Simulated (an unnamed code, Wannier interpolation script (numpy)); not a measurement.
**Strain and the Hall conductivities of MnO**

How sensitive is the Hall response of MnO to the lattice?

Method: PBE, plane waves, spinors with spin–orbit coupling; Wannier interpolation on the unnamed code's states.

This is a report of a sequence of runs, with most program output left out.

## 1. The starting structure

Symmetry: Cm, No. 8, monoclinic system. Conventional cell: a = 5.943 Å, b = 3.434 Å, c = 3.440 Å, α = 90.00°, β = 125.23°, γ = 90.00°. Nearest to Mn lie 4 O at 2.10 Å. Nearest to O lie 4 Mn at 2.10 Å. Farther neighbours and most contacts between anions are not listed.

As a file:

```cif
data_structure
_symmetry_space_group_name_H-M 'Cm'
_symmetry_Int_Tables_number 8
_cell_length_a 5.9426
_cell_length_b 3.4340
_cell_length_c 3.4404
_cell_angle_alpha 90.000
_cell_angle_beta 125.230
_cell_angle_gamma 90.000
_cell_volume 57.35
loop_
_atom_site_label
_atom_site_type_symbol
_atom_site_symmetry_multiplicity
_atom_site_Wyckoff_symbol
_atom_site_fract_x
_atom_site_fract_y
_atom_site_fract_z
_atom_site_occupancy
Mn1 Mn 2 a 0.00020 0.50000 0.50067 1
O1 O 2 a 0.74980 0.00000 0.24934 1
```

The cell is taken from the Materials Project. The cell comes from a database of computed structures and need not be a phase that has been made.

## 2. Self-consistent run, the unnamed code

Anomalous and spin Hall currents need spin–orbit coupling here, so the states are spinors from the start. The run fixes the density and the energy scale for the windows of the Wannier step. With the coupling on, the direction of the moments lowers the symmetry and decides which components may be finite. A path through the zone is solved too, as a test for the model.

Starting order: parallel moments, majority spin along (-0.58, 0.00, 0.82).

Input file input.yaml:

```yaml
crystal:
  lattice:
    - [2.9712935166, -1.7169813801, 0.0]
    - [2.9712935166, 1.7169813801, 0.0]
    - [-1.9846287531, 0.0, 2.8103092467]
  atoms:
    - { symbol: Mn, position: [0.500199, 0.500199, 0.500665], spin: 4.5, spin_axis: [-0.57685413, 0.0, 0.81684718] }
    - { symbol: O, position: [0.7498025, 0.7498025, 0.249336] }
kpoints:
  mp_grid: { grid: [8, 8, 7] }
  band_path:
    path:
      - [0.0, 0.0, 0.0]
      - [-0.375111844, 0.375111844, 0.0]
      - [-0.624888156, -0.375111844, 0.0]
      - [-0.5, -0.5, 0.0]
      - [0.0, 0.0, 0.0]
      - [-0.5, -0.5, 0.5]
    npoints: 15
scf:
  occupations: { method: fermi_dirac, width: 0.05 }
  n_extra_bands: 9
  max_iter: 120
hamiltonian:
  xc: pbe
  pseudopotentials: { kind: nc_fr }
magnetization:
  noncollinear: true
  spin_orbit: true
basis:
  ecutwfc: 1040.0
output:
  write_bands: true
  eigenvalues: true
checkpoint:
  write: ck
```

Command:

```bash
$ dft run input.yaml --threads 2 --pin off --max-ram 5120MiB --backend cpu --events-out ev --progress --plain --runs-dir out
```

The job ended after 1.7 min (2 threads of Arm Neoverse V1, shared host; peak memory 1.1 GiB; 3.3 min of CPU time).

This step gave:

```yaml
fermi_energy: 9.343 eV
magnetization: 4.997 μB
```

The run ends ferromagnetic, in the typed pattern.

The cutoff lies under the one recommended for these potentials, to save time; total energies need not be converged at it.

## 3. Overlaps and projections

The dense sums are done on a tight-binding model made from this coarse mesh. The frozen window covers the Fermi energy, where the model has to be best; the outer window reaches high to give the trial orbitals states to project on.

Trial orbitals: Mn 4s, Mn 3d, O 2s and O 2p (20 spinor functions). The windows are counted from the Fermi energy of the run before: outer to 12.5 eV above it, frozen to 2.8 eV.

input.yaml, the sections that differ from step 2:

```yaml
kpoints:
  mp_grid: { grid: [8, 8, 7] }
checkpoint:
  read: ck
  post_process_only: true
output:
  wannier:
    kmesh: [5, 5, 5]
    projections:
      - { species: Mn, l: s, shell: 4 }
      - { species: Mn, l: d, shell: 3 }
      - { species: O, l: s, shell: 2 }
      - { species: O, l: p, shell: 2 }
    seedname: w
    disentanglement: { window: [-9.98, 21.84], frozen_window: [-9.98, 12.12] }
# crystal, scf, hamiltonian, magnetization, basis: as in step 2
```

Elapsed: 2.1 min, on 2 threads; peak memory 0.79 GiB; 4.1 min of CPU time.

The run warns that some states missed the solver's threshold; the test on the path below shows whether that reached the model.

The run wrote the overlaps, projections and energies for the next step.

## 4. Berry-phase sums

Now the model is summed over the zone. Several meshes show the convergence; the finer ones use the symmetry of the state to skip equivalent points.

A script picks the subspace from the projections, lowers the spread by a short descent, and takes spin and orbital operators from the orthonormalised projections. Pairs of states closer than 0.02 eV are damped in the spin and orbital sums (the key broadening serves the optics alone). Meshes are rounded to multiples of the Wannier mesh, and the results are averaged over the point group, which imposes its zeros and equalities. The tops of the windows are set anew from the energies on the Wannier mesh. Vectors are given as (σ_yz, σ_zx, σ_xy). The axis is that of the majority spin, which the programs print as a positive magnetization (up less down electrons); the magnetic moment of electrons points against their spin, so papers that count along it give the other sign.

Input file berry.in:

```
seed = w
model = projections
fermi_energy = 9.34324
temperature = 200
threads = 2
electrons = 13
moments = -2.420 0.000 3.427  -0.406 0.000 0.575
meshes = 15 15 15  30 30 30  45 45 45
reduce_mesh = true
outer_window = -9.98 20.69
frozen_window = -9.98 12.34
subspace_iterations = 15
spread_steps = 150
start = atomic
broadening = 0.1
plane = -0.0 -0.5 -0.5  0 1 0  0 0 1
plane_points = 61
node_window = 0.2
node_mesh = 14
tight_binding_limit = true
bands_file = bands.tsv
path = 0 0 0  -0.37511184 0.37511184 0  -0.62488816 -0.37511184 0  -0.5 -0.5 0  0 0 0  -0.5 -0.5 0.5
check_window = 1.5
```

Command:

```bash
$ python berry.py berry.in
```

It took 43 s on 2 threads; peak memory 0.21 GiB.

The model follows the run's bands within 1.5 eV of the Fermi energy to 49 meV r.m.s. and 226 meV at worst, inside the 50 and 400 meV that were set as limits.

On the meshes from coarse to fine the Hall conductivity along the spin axis at 200 K reads 74, 59 and 62 S/cm. The last step changes it by about 5 %.

T = 200 K, mesh [45, 45, 45]. Anomalous Hall conductivity against shift of the Fermi energy, zero at the neutral filling:

| shift of the Fermi energy (eV) | yz (S/cm) | xy (S/cm) |
| --- | --- | --- |
| -1.50 | 63.2 | -112 |
| -1.35 | 43.8 | -69.9 |
| -1.20 | 19.5 | -40.8 |
| -1.05 | 16.7 | -14.2 |
| -0.95 | -25.7 | 27.3 |
| -0.80 | -18.3 | 7.6 |
| -0.65 | 21.8 | -38.9 |
| -0.50 | 10.7 | -24.7 |
| -0.35 | 8.3 | -11 |
| -0.20 | 4.6 | 1.4 |
| -0.05 | -26.5 | 40.3 |
| 0.00 | -42.9 | 45.6 |
| 0.05 | -19.6 | 25.4 |
| 0.20 | -4.1 | 6.3 |
| 0.35 | -1.6 | 2.5 |
| 0.50 | -0.1 | 0.3 |
| 0.65 | 9.1 | -12.8 |
| 0.80 | 15.5 | -21.6 |
| 0.95 | 22.8 | -32 |
| 1.05 | 29.4 | -41.2 |
| 1.20 | 50.3 | -58.9 |
| 1.35 | 81.1 | -90.1 |
| 1.50 | 114 | -175 |

## 5. The state with spin–orbit coupling, the unnamed code

The cell is changed (axial strain -0.020, counted from the unstrained cell), and the chain is run anew.

Starting order: parallel moments, majority spin along (-0.58, 0.00, 0.82).

The cell differs from the one that the last finished run ended in (a 3.432 → 3.441 Å, b 3.432 → 3.441 Å, c 3.440 → 3.372 Å, α 120.0 → 119.2°, β 120.0 → 119.2°, γ 60.0 → 60.5°).

input.yaml, the sections that differ from step 3:

```yaml
crystal:
  lattice:
    - [2.971647, -1.73441311, 0.04221591]
    - [2.971647, 1.73441311, 0.04221591]
    - [-1.9449362, 0.0, 2.7541031]
  atoms:
    - { symbol: Mn, position: [0.500199, 0.500199, 0.500665], spin: 4.5, spin_axis: [-0.57685413, 0.0, 0.81684718] }
    - { symbol: O, position: [0.7498025, 0.7498025, 0.249336] }
kpoints:
  mp_grid: { grid: [7, 7, 8] }
  band_path:
    path:
      - [0.0, 0.0, 0.0]
      - [-0.3751118442, 0.3751118442, 0.0]
      - [0.3751118442, 0.6248881558, 0.0]
      - [0.5, 0.5, 0.0]
      - [0.0, 0.0, 0.0]
      - [0.5, 0.5, -0.5]
    npoints: 15
output:
  write_bands: true
  eigenvalues: true
checkpoint:
  write: ck
# scf, hamiltonian, magnetization, basis: as in step 3
```

Command:

```bash
$ dft run input.yaml --threads 2 --pin off --max-ram 5120MiB --backend cpu --events-out ev --progress --plain --runs-dir out
```

Wall time 95 s (2 threads); peak memory 0.99 GiB.

This step gave:

| Item | Value |
| --- | --- |
| Fermi energy | 9.352 eV |
| magnetization | 4.997 μB |

The run ends ferromagnetic, in the typed pattern.

## 6. Overlaps and projections

The Wannier step is made anew for this run.

Trial orbitals: Mn 4s, Mn 3d, O 2s and O 2p (20 spinor functions). The windows are counted from the Fermi energy of the run before: outer to 12.3 eV above it, frozen to 2.8 eV.

input.yaml, the sections that differ from step 5:

```yaml
kpoints:
  mp_grid: { grid: [7, 7, 8] }
checkpoint:
  read: ck
  post_process_only: true
output:
  wannier:
    kmesh: [5, 5, 5]
    projections:
      - { species: Mn, l: s, shell: 4 }
      - { species: Mn, l: d, shell: 3 }
      - { species: O, l: s, shell: 2 }
      - { species: O, l: p, shell: 2 }
    seedname: w
    disentanglement: { window: [-9.99, 21.65], frozen_window: [-9.99, 12.14] }
# crystal, scf, hamiltonian, magnetization, basis: as in step 5
```

Run time: 1.9 min. Hardware: 2 threads; peak memory 0.74 GiB; 3.7 min of CPU time.

The run warns that some states missed the solver's threshold; the test on the path below shows whether that reached the model.

The run wrote the overlaps, projections and energies for the next step.

## 7. Sums over the zone

The script again builds its own model from the overlaps and sums it.

Input file berry.in:

```
seed = w
model = projections
fermi_energy = 9.35184
temperature = 200
threads = 2
electrons = 13
moments = -2.420 0.000 3.427  -0.406 0.000 0.575
meshes = 15 15 15  30 30 30  45 45 45
reduce_mesh = true
outer_window = -9.99 20.76
frozen_window = -9.99 12.35
subspace_iterations = 15
spread_steps = 150
start = atomic
broadening = 0.1
plane = -0.5 -0.5 -0.0  1 0 0  0 1 0
plane_points = 61
node_window = 0.2
node_mesh = 14
tight_binding_limit = true
bands_file = bands.tsv
path = 0 0 0  -0.37511184 0.37511184 0  0.37511184 0.62488816 -0  0.5 0.5 -0  0 0 0  0.5 0.5 -0.5
check_window = 1.5
```

Command:

```bash
$ python berry.py berry.in
```

The job ended after 42 s (2 threads; peak memory 0.22 GiB).

The model misses the run's bands near the Fermi energy by more than 50 meV r.m.s. or 400 meV, so its sums are not taken as properties.

This step gave:

- least singular value of the projections: 0.4070
- miss along the path near the Fermi energy, r.m.s.: 0.05676 eV
- miss along the path near the Fermi energy, largest: 0.3478 eV

## 8. Results

```
comparison : none obtained
```

In words: Fewer than two runs gave values that stand (axial strain -0.020: the model missed its limits, axial strain +0.040: the model missed its limits, axial strain +0.080: the model missed its limits and volume strain +0.030: the model missed its limits), so the series gives no comparison.

[Logs and program files are shortened in this print: banners, set-up blocks, solver, clock and traceback lines can be left out without a mark of their own.]

[Logs are printed without paths, hosts, clocks, repeated set-up lines and the standing remarks that a program may print on its own settings, such as how far it seeks lower states.]

[Hosts, paths, dates, database ids (printed as entryN), source tags and the programs' standing remarks are cut or masked in the printed files.]

[Where a cell is said to come from a database of computed structures, the database is the Materials Project.]

[Lattice constants of own cells that a recipe calls measured were typed without a cited source.]
